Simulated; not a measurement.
## EuFe2P2: parallel and opposed starts

Does EuFe2P2 prefer parallel or opposed moments?

Main program and level: unnamed code; LDA with U = 6 eV on Eu f; plane-wave spin-polarised DFT, collinear, default PAW files, self-consistent single point.

### 1. The starting structure

It takes space group I4/mmm (No. 139, tetragonal). The conventional cell has a = 3.776 Å, b = 3.776 Å, c = 10.802 Å, α = 90.00°, β = 90.00°, γ = 90.00°. Nearest to Eu lie 10 P at 3.13 to 3.77 Å and 8 Fe at 3.30 Å and 4 Eu at 3.78 Å. Nearest to Fe lie 4 P at 2.17 Å and 4 Fe at 2.67 Å and 4 Eu at 3.30 Å. Nearest to P lie 4 Fe at 2.17 Å and 5 Eu at 3.13 to 3.77 Å and 9 P at 3.26 to 3.78 Å. Farther neighbours are not listed.

### 2. Run 1 (ferro +++)

The density is converged from the given moments; the state reached depends on that start.

All moments start parallel, the simplest order.

input.yaml reads:

```yaml
crystal:
  lattice:
    - [-1.8879861626, 1.8879861626, 5.4011464988]
    - [1.8879861626, -1.8879861626, 5.4011464988]
    - [1.8879861626, 1.8879861626, -5.4011464988]
  atoms:
    - { symbol: Eu, position: [0.0, 0.0, 0.0], spin: 7.0 }
    - { symbol: Fe, position: [0.75, 0.25, 0.5], spin: 2.8 }
    - { symbol: Fe, position: [0.25, 0.75, 0.5], spin: 2.8 }
    - { symbol: P, position: [0.65069117, 0.65069117, 0.0] }
    - { symbol: P, position: [0.34930883, 0.34930883, 0.0] }
magnetization:
  spin_polarized: true
kpoints:
  mp_grid: { grid: [14, 14, 14] }
hamiltonian:
  xc: lda
  hubbard: { sites: [{ species: Eu, l: f, u_eff: 6.0 }] }
scf:
  occupations: { method: fermi_dirac, width: 0.15 }
  lower_state_search: "off"
checkpoint:
  write: ground.run
  compress: false
  write_wavefunctions: false
  write_every: 100000
```

Started as:

```sh
> dft run input.yaml --threads 4 --pin off --max-ram 8192MiB --backend cpu --events-out ev --progress --plain --runs-dir out
```

Numbers of over 12 decimals in the logs are rounded to 6 here.

Output:

```text
basis.fft_grid_basis auto: the FFT boxes are laid along the combinations [[1, 0, 1], [0, 1, 1], [0, 0, 1]] of the cell's own vectors, 3.776, 3.776 and 6.025 Å long. The dense box has 27×27×45 points. Along the cell's own vectors, as sized, it would have 45×45×45, 2.78 times as many. Of the 16 symmetry operations that the crystal satisfies within crystal.symmetry.tolerance (time reversal apart; of a slab, those that k [...]
Eu: projections on atomic orbitals take those of the free atom [Kr 4d10] 4f7 5s2 5p6 5d0 6s2, of charge +0.00 (hamiltonian.pseudopotentials.projection_atoms); the dataset's partial waves leave at most 1.0e-3 of an orbital's norm unspanned inside its sphere
Fe: projections on atomic orbitals take those of the free atom [Ne] 3s2 3p6 3d6 4s2, of charge +0.00 (hamiltonian.pseudopotentials.projection_atoms); the dataset's partial waves leave at most 1.1e-6 of an orbital's norm unspanned inside its sphere
P: projections on atomic orbitals take those of the free atom [Ne] 3s2 3p3, of charge +0.00 (hamiltonian.pseudopotentials.projection_atoms); the dataset's partial waves leave at most 1.0e-7 of an orbital's norm unspanned inside its sphere
band count auto-derived: 44, from the close of a first SCF at 43 (N_el = 59.0; filled up to band 30; 43 by the electrons, moments and atoms)
Engine: dft, aarch64-unknown-linux-gnu
Pseudopotentials: kind: paw
Pseudopotential: Eu, paw, valence charge 17, recommended cutoff 420 eV (normal), Eu.paw
Pseudopotential: Fe, paw, valence charge 16, recommended cutoff 420 eV (normal), Fe.paw
Pseudopotential: P, paw, valence charge 5, recommended cutoff 420 eV (normal), P.paw
Functional definition: SPW92
  exchange = slater_x
  correlation = pw_c
Crystal: 5 atoms, lattice volume = 77.009 Å³
Basis set: ecut = 420 eV, 1487 PW (Γ), FFT grids on a1+a3, a2+a3, a3
Bands: 43, of which v1, the nominal top of the filled ones, is band 30 counted from 1 (29 counted from 0)
Symmetry: 16 space group operations
Space group: I4/mmm (ITA 139), of the structure as read, at distance tolerance 4.3e-5 Å
Magnetic group: BNS 139.531 (UNI 1191), of the structure as read, at distance tolerance 4.3e-5 Å
k-points: 244 of 2744
Non-local potential: Eu, projectors of the file, l = 0: 3, l = 1: 2, l = 2: 2, l = 3: 3
Non-local potential: Fe, projectors of the file, l = 0: 3, l = 1: 2, l = 2: 3, l = 3: 1
Non-local potential: P, projectors of the file, l = 0: 2, l = 1: 2, l = 2: 2
PAW form: soft (Blöchl's): semilocal exchange-correlation on the pseudo side does not see the compensation charge
PAW frozen core: Eu, regenerated for the run's functional, and the local potential with it (the file was generated under x = pbe(κ = 0.804, μ = 0.219515), c = pbe(β = 0.066725))
PAW frozen core: Fe, regenerated for the run's functional, and the local potential with it (the file was generated under x = pbe(κ = 0.804, μ = 0.219515), c = pbe(β = 0.066725))
PAW frozen core: P, regenerated for the run's functional, and the local potential with it (the file was generated under x = pbe(κ = 0.804, μ = 0.219515), c = pbe(β = 0.066725))
PAW one-centre angular grid: Eu, 590 points (default); XC on 64 Gauss nodes
PAW one-centre angular grid: Fe, 590 points (default); XC on 64 Gauss nodes
PAW one-centre angular grid: P, 110 points (default); XC on 64 Gauss nodes
Initial density: superposition of atomic densities (chi_scale 0.1, normalization cell)
Starting moments: Σ|m| = 12.6 μB on 3 of 5 sites
Initial wavefunctions: pseudopotential atomic-orbital guess
Functional: x = slater, c = lda
SCF iter   1: F=—  HF=-18860.363753 eV  |F-HF|=—  |Δ(HF+E_count)|=         —  Δρ=2.37e-1 (↑2.37e-1 ↓2.03e-1)  dr2=8.44e0  dr2_m=3.33e1  M=9.720 μB ∫|m|=10.069 μB  β_m=0.30  ethr=3.10e-3  ⟨swp⟩=6.5  Hψ=84263  notcnv=0  defer=10
preconditioner: auto → Kerker (q_TF=auto, 2.610 Å⁻¹)  [metal: Δε(μ)=0.003 eV  Ē_g=10.410 eV  σ=0.150 eV  W_gap=0.01  n_scr=24 (ndim 8)  ℏωp=27.1 eV  f_vac=0.000  D(μ)=4.30/eV (n_scr^D=32)]
spin=Collinear: Kerker preconditioning applied to the charge; magnetization (m = ρ↑ − ρ↓) channel mixes plain (no charge-response kernel on spin).
SCF iter   2: F=—  HF=-18861.071395 eV  |F-HF|=—  |Δ(HF+E_count)|=   7.08e-1  Δρ=1.74e-1 (↑1.74e-1 ↓1.36e-1)  dr2=2.55e0  dr2_m=1.66e1  M=9.480 μB ∫|m|=9.831 μB  β_m=0.30  ethr=3.10e-3  ⟨swp⟩=3.1  Hψ=40260  notcnv=0  defer=1388
SCF iter   3: F=—  HF=-18861.518616 eV  |F-HF|=—  |Δ(HF+E_count)|=   4.47e-1  Δρ=1.12e-1 (↑1.12e-1 ↓1.10e-1)  dr2=2.19e0  dr2_m=8.57e0  M=8.924 μB ∫|m|=9.307 μB  β_m=0.30  ethr=3.10e-3  ⟨swp⟩=3.4  Hψ=42592  notcnv=0  defer=1701
SCF iter   4: F=—  HF=-18861.630640 eV  |F-HF|=—  |Δ(HF+E_count)|=   1.12e-1  Δρ=8.16e-2 (↑8.06e-2 ↓8.16e-2)  dr2=2.92e-1  dr2_m=4.60e0  M=8.666 μB ∫|m|=9.044 μB  β_m=0.30  ethr=3.10e-3  ⟨swp⟩=2.5  Hψ=28519  notcnv=0  defer=1684
SCF iter   5: F=—  HF=-18861.867311 eV  |F-HF|=—  |Δ(HF+E_count)|=   2.37e-1  Δρ=6.65e-2 (↑6.65e-2 ↓6.57e-2)  dr2=4.41e-2  dr2_m=3.08e0  M=8.443 μB ∫|m|=8.815 μB  β_m=0.30  ethr=4.95e-4  ⟨swp⟩=2.5  Hψ=33566  notcnv=0  defer=1693
SCF iter   6: F=—  HF=-18862.043640 eV  |F-HF|=—  |Δ(HF+E_count)|=   1.76e-1  Δρ=5.28e-2 (↑5.01e-2 ↓5.28e-2)  dr2=2.20e-2  dr2_m=1.86e0  M=8.168 μB ∫|m|=8.529 μB  β_m=0.30  ethr=7.47e-5  ⟨swp⟩=2.5  Hψ=36765  notcnv=0  defer=1655
SCF iter   7: F=—  HF=-18862.167335 eV  |F-HF|=—  |Δ(HF+E_count)|=   1.24e-1  Δρ=4.28e-2 (↑4.17e-2 ↓4.28e-2)  dr2=3.71e-3  dr2_m=1.26e0  M=7.970 μB ∫|m|=8.311 μB  β_m=0.30  ethr=3.72e-5  ⟨swp⟩=2.4  Hψ=33943  notcnv=0  defer=1655
SCF iter   8: F=—  HF=-18862.258053 eV  |F-HF|=—  |Δ(HF+E_count)|=   9.07e-2  Δρ=3.58e-2 (↑3.54e-2 ↓3.58e-2)  dr2=5.52e-3  dr2_m=8.94e-1  M=7.800 μB ∫|m|=8.119 μB  β_m=0.30  ethr=6.29e-6  ⟨swp⟩=2.2  Hψ=33175  notcnv=0  defer=1650
SCF iter   9: F=—  HF=-18862.324197 eV  |F-HF|=—  |Δ(HF+E_count)|=   6.61e-2  Δρ=2.98e-2 (↑2.98e-2 ↓2.79e-2)  dr2=1.24e-2  dr2_m=5.88e-1  M=7.696 μB ∫|m|=7.987 μB  β_m=0.30  ethr=6.29e-6  ⟨swp⟩=2.0  Hψ=36504  notcnv=0  defer=1648
SCF iter  10: F=—  HF=-18862.366973 eV  |F-HF|=—  |Δ(HF+E_count)|=   4.28e-2  Δρ=2.48e-2 (↑2.48e-2 ↓2.48e-2)  dr2=3.52e-4  dr2_m=4.34e-1  M=7.571 μB ∫|m|=7.840 μB  β_m=0.30  ethr=6.29e-6  ⟨swp⟩=2.3  Hψ=32638  notcnv=0  defer=1650
[...]
spin-set hold released at iteration 11 (site moments contracting): the magnetisation degrees of freedom join the quasi-Newton model from the next iteration; the mixer history was flushed
[...]
SCF iter  14: F=—  HF=-18862.497092 eV  |F-HF|=—  |Δ(HF+E_count)|=   1.92e-2  Δρ=6.04e-3 (↑4.56e-3 ↓6.04e-3)  dr2=7.79e-2  dr2_m=1.35e-3  M=6.992 μB ∫|m|=7.173 μB  β_m=0.55  ethr=3.20e-7  ⟨swp⟩=3.8  Hψ=52618  notcnv=0  defer=1632
SCF iter  15: F=—  HF=-18862.489606 eV  |F-HF|=—  |Δ(HF+E_count)|=   7.49e-3  Δρ=1.11e-3 (↑1.11e-3 ↓4.32e-4)  dr2=9.94e-4  dr2_m=2.79e-4  M=6.991 μB ∫|m|=7.196 μB  β_m=0.60  ethr=3.20e-7  ⟨swp⟩=3.4  Hψ=49534  notcnv=0  defer=1621
SCF iter  16: F=—  HF=-18862.489648 eV  |F-HF|=—  |Δ(HF+E_count)|=   4.11e-5  Δρ=3.98e-4 (↑3.98e-4 ↓1.82e-4)  dr2=5.64e-5  dr2_m=5.22e-5  M=6.979 μB ∫|m|=7.207 μB  β_m=0.56  ethr=3.20e-7  ⟨swp⟩=2.3  Hψ=33646  notcnv=0  defer=1621
SCF iter  17: F=—  HF=-18862.489635 eV  |F-HF|=—  |Δ(HF+E_count)|=   1.30e-5  Δρ=1.10e-4 (↑1.10e-4 ↓8.57e-5)  dr2=4.48e-6  dr2_m=5.59e-6  M=6.978 μB ∫|m|=7.210 μB  β_m=0.70  ethr=9.55e-8  ⟨swp⟩=2.0  Hψ=30638  notcnv=0  defer=1624
SCF iter  18: F=—  HF=-18862.489636 eV  |F-HF|=—  |Δ(HF+E_count)|=   1.80e-6  Δρ=4.22e-5 (↑4.22e-5 ↓2.79e-5)  dr2=1.55e-6  dr2_m=3.87e-7  M=6.978 μB ∫|m|=7.211 μB  β_m=0.77  ethr=7.59e-9  ⟨swp⟩=2.1  Hψ=29995  notcnv=0  defer=1624
SCF iter  19: F=-18862.489636 eV  HF=-18862.489636 eV  |F-HF|=2.28e-8  |Δ(HF+E_count)|=   6.64e-8  Δρ=6.18e-6 (↑3.17e-6 ↓6.18e-6)  dr2=3.77e-8  dr2_m=6.03e-9  M=6.978 μB ∫|m|=7.211 μB  ethr=1.69e-10  ⟨swp⟩=9.5  Hψ=99882  notcnv=0
SCF 1, on 43 bands, converged in 19 iterations: F = -18862.489636 eV; the run's SCF on all bands comes behind
  greatest PAW one-centre occupation: 1.001 electrons in one spin orbital (limit 2), on the Fe atom at site 2 (counted from 0), in its partial waves of l = 1
The result of the SCF on 43 bands, without forces or a stress, told ahead of the SCF on all bands, whose result is the run's:
SCF converged after 19 iterations
Magnetization: 6.9778 μB (32.9889 up, 26.0111 down)
Absolute magnetization: 7.2116 μB (∫|ρ↑−ρ↓|, with the PAW one-centre terms)
Spin contamination: 0.2234 ħ² per cell (⟨S²⟩ above its minimum at these occupations)
Per-site moments (μB) at R_I (Å): [(6.870026, 1.289928), (-0.035260, 0.895734), (-0.035260, 0.895734), (-0.016027, 0.895734), (-0.016027, 0.895734)]
Free energy (F): -18862.489636 eV
Harris-Foulkes:  -18862.489636 eV  (|F-HF|=2.28e-8)
Internal energy: -18862.279754 eV  (E = F + TS)
E sigma→0 (E₀):  -18862.384695 eV
Entropy (-TS):   -0.209882 eV (-41.976 meV/atom)
Fermi energy:    14.359579 eV
--- Per-component energies (eV) ---
  E_band       = -436.301631
  E_kinetic    = 1220.759543
  E_local      = -7833.746648  (includes V_loc(G=0)·N_el)
  E_nonlocal   = 989.078611
  E_hartree    = 3343.425675
  E_xc         = -540.935250
  E_vxc        = -638.717503  (∫ρ·V_xc dr)
  E_hubbard    = 0.259825  (on-site DFT+U / exact-exchange correction)
  E_vhub       = -20.325092  (the Hubbard potential's part of the band-sum identity)
  E_paw        = -9879.739082  (= ΣΔE_a)
  E_vpaw       = -840.196261  (= ΣTr[D̂ρ^β])
  E_aug_tail   = 0.001771  (compensation charges beyond the density's cutoff)
  E_ewald      = -6163.556862
  E_core_change = 2.172663  (= ΣΔE_core)
  E_smearing   = -0.209882  (= −TS)
  E_closure    = 0.000000  (closes the sum)
  Σ components = -18862.489636   (vs F -18862.489636, Δ=0.00e0)
--- Band table (eV; the first three rows and the last of 488) ---
  k-point 0 ↑: bands = [... 26 lower, 12.6588, 12.6588, 13.4962, 13.7375, 13.8955, 14.1263, 14.1263, 14.5042, ... 9 higher]
  k-point 1 ↑: bands = [... 26 lower, 12.6368, 12.6412, 13.5606, 13.6447, 13.8366, 14.0347, 14.0676, 14.5252, ... 9 higher]
  k-point 2 ↑: bands = [... 26 lower, 12.5974, 12.6339, 13.4879, 13.6810, 13.6838, 13.8037, 13.8834, 14.5760, ... 9 higher]
  k-point 243 ↓: bands = [... 26 lower, 14.8934, 15.3335, 16.1665, 17.5256, 17.5256, 18.5857, 19.6878, 19.9294, ... 9 higher]
Bands: 44, of which v1, the nominal top of the filled ones, is band 30 counted from 1 (29 counted from 0)
Initial density: handed on by an earlier stage of this run
Starting moments: Σ|m| = 12.6 μB on 3 of 5 sites; this step starts from the density that it was given
iter 1 solved again at ethr=6.96e-7 eV; its pass at ethr=3.10e-3 eV (dr2=4.11e-4 eV) is discarded
SCF iter   1: F=—  HF=-18862.489636 eV  |F-HF|=—  |Δ(HF+E_count)|=         —  Δρ=6.31e-6 (↑3.81e-6 ↓6.31e-6)  dr2=4.16e-8  dr2_m=6.22e-9  M=6.978 μB ∫|m|=7.211 μB  β_m=0.30  ethr=6.96e-7  ⟨swp⟩=3.5  Hψ=152623  notcnv=0
eigensolver tolerance schedule: the retry pair's looser diagonalisation over-reported the residual by 9878.61 of it (diagonalisation noise at an unbounded share of the residual, at the tolerance the schedule requests for it); recorded, not acted on — ethr = c·dr2/N_el stays at c = 1.0e-1
preconditioner: auto → Kerker (q_TF=auto, 2.610 Å⁻¹)  [metal: Δε(μ)=0.006 eV  Ē_g=10.648 eV  σ=0.150 eV  W_gap=0.01  n_scr=24 (ndim 8)  ℏωp=27.1 eV  f_vac=0.000  D(μ)=2.67/eV (n_scr^D=24)]
spin=Collinear: Kerker preconditioning applied to the charge; magnetization (m = ρ↑ − ρ↓) channel mixes plain (no charge-response kernel on spin).
SCF iter   2: F=—  HF=-18862.489636 eV  |F-HF|=—  |Δ(HF+E_count)|=   5.19e-7  Δρ=4.51e-6 (↑2.56e-6 ↓4.51e-6)  dr2=2.54e-8  dr2_m=4.03e-9  M=6.978 μB ∫|m|=7.211 μB  β_m=0.44  ethr=7.05e-11  ⟨swp⟩=8.3  Hψ=95053  notcnv=0
SCF iter   3: F=-18862.489636 eV  HF=-18862.489636 eV  |F-HF|=8.05e-9  |Δ(HF+E_count)|=   2.03e-9  Δρ=3.18e-6 (↑3.18e-6 ↓2.74e-6)  dr2=1.61e-8  dr2_m=2.34e-9  M=6.978 μB ∫|m|=7.211 μB  ethr=4.30e-11  ⟨swp⟩=1.4  Hψ=50389  notcnv=0
SCF 2 converged in 3 iterations: F = -18862.489636 eV  dr2 = 1.61e-8
SCF converged after 22 iterations (19 of them on 43 bands)
Magnetization: 6.9778 μB (32.9889 up, 26.0111 down)
Absolute magnetization: 7.2115 μB (∫|ρ↑−ρ↓|, with the PAW one-centre terms)
Spin contamination: 0.2234 ħ² per cell (⟨S²⟩ above its minimum at these occupations)
Per-site moments (μB) at R_I (Å): [(6.870005, 1.289928), (-0.035259, 0.895734), (-0.035259, 0.895734), (-0.016028, 0.895734), (-0.016028, 0.895734)]
Free energy (F): -18862.489636 eV
Harris-Foulkes:  -18862.489636 eV  (|F-HF|=8.05e-9)
Internal energy: -18862.279754 eV  (E = F + TS)
E sigma→0 (E₀):  -18862.384695 eV
Entropy (-TS):   -0.209882 eV (-41.976 meV/atom)
Fermi energy:    14.359582 eV
--- Per-component energies (eV) ---
  E_band       = -436.299894
  E_kinetic    = 1220.759644
  E_local      = -7833.745457  (includes V_loc(G=0)·N_el)
  E_nonlocal   = 989.076794
  E_hartree    = 3343.425404
  E_xc         = -540.935306
  E_vxc        = -638.717590  (∫ρ·V_xc dr)
  E_hubbard    = 0.259866  (on-site DFT+U / exact-exchange correction)
  E_vhub       = -20.324984  (the Hubbard potential's part of the band-sum identity)
  E_paw        = -9879.738271  (= ΣΔE_a)
  E_vpaw       = -840.193593  (= ΣTr[D̂ρ^β])
  E_aug_tail   = 0.001771  (compensation charges beyond the density's cutoff)
  E_ewald      = -6163.556862
  E_core_change = 2.172663  (= ΣΔE_core)
  E_smearing   = -0.209882  (= −TS)
  E_closure    = -0.000000  (closes the sum)
  Σ components = -18862.489636   (vs F -18862.489636, Δ=0.00e0)
--- Band table (eV; the first three rows and the last of 488) ---
  k-point 0 ↑: bands = [... 26 lower, 12.6590, 12.6590, 13.4963, 13.7375, 13.8954, 14.1263, 14.1263, 14.5042, ... 10 higher]
  k-point 1 ↑: bands = [... 26 lower, 12.6370, 12.6414, 13.5606, 13.6447, 13.8366, 14.0347, 14.0676, 14.5252, ... 10 higher]
  k-point 2 ↑: bands = [... 26 lower, 12.5976, 12.6342, 13.4879, 13.6810, 13.6838, 13.8037, 13.8834, 14.5760, ... 10 higher]
  k-point 243 ↓: bands = [... 26 lower, 14.8934, 15.3335, 16.1665, 17.5256, 17.5256, 18.5857, 19.6878, 19.9294, ... 10 higher]
Occupation matrices written to <dir>
```

Wall time 59 s (4 threads of Arm Neoverse V2, shared host); peak memory 1.5 GiB; 3.5 min of CPU time.

Site moment by atom:

```tsv
atom	site moment (μB)
Eu1	6.87
Fe2	-0.04
Fe3	-0.04
P4	-0.02
P5	-0.02
```

The run ends ferromagnetic, with moments up to 6.87 μB; some typed moments fell under 0.15 μB.

(Part 1 of 2 ends here.)

[Logs and program files are shortened in this print: banners, set-up blocks, solver, clock and traceback lines can be left out without a mark of their own.]

[Logs are printed without paths, hosts, clocks, repeated set-up lines and the standing remarks that a program may print on its own settings, such as how far it seeks lower states.]

[Hosts, paths, dates, database ids (printed as entryN), source tags and the programs' standing remarks are cut or masked in the printed files.]

[Where a cell is said to come from a database of computed structures, the database is the Materials Project.]
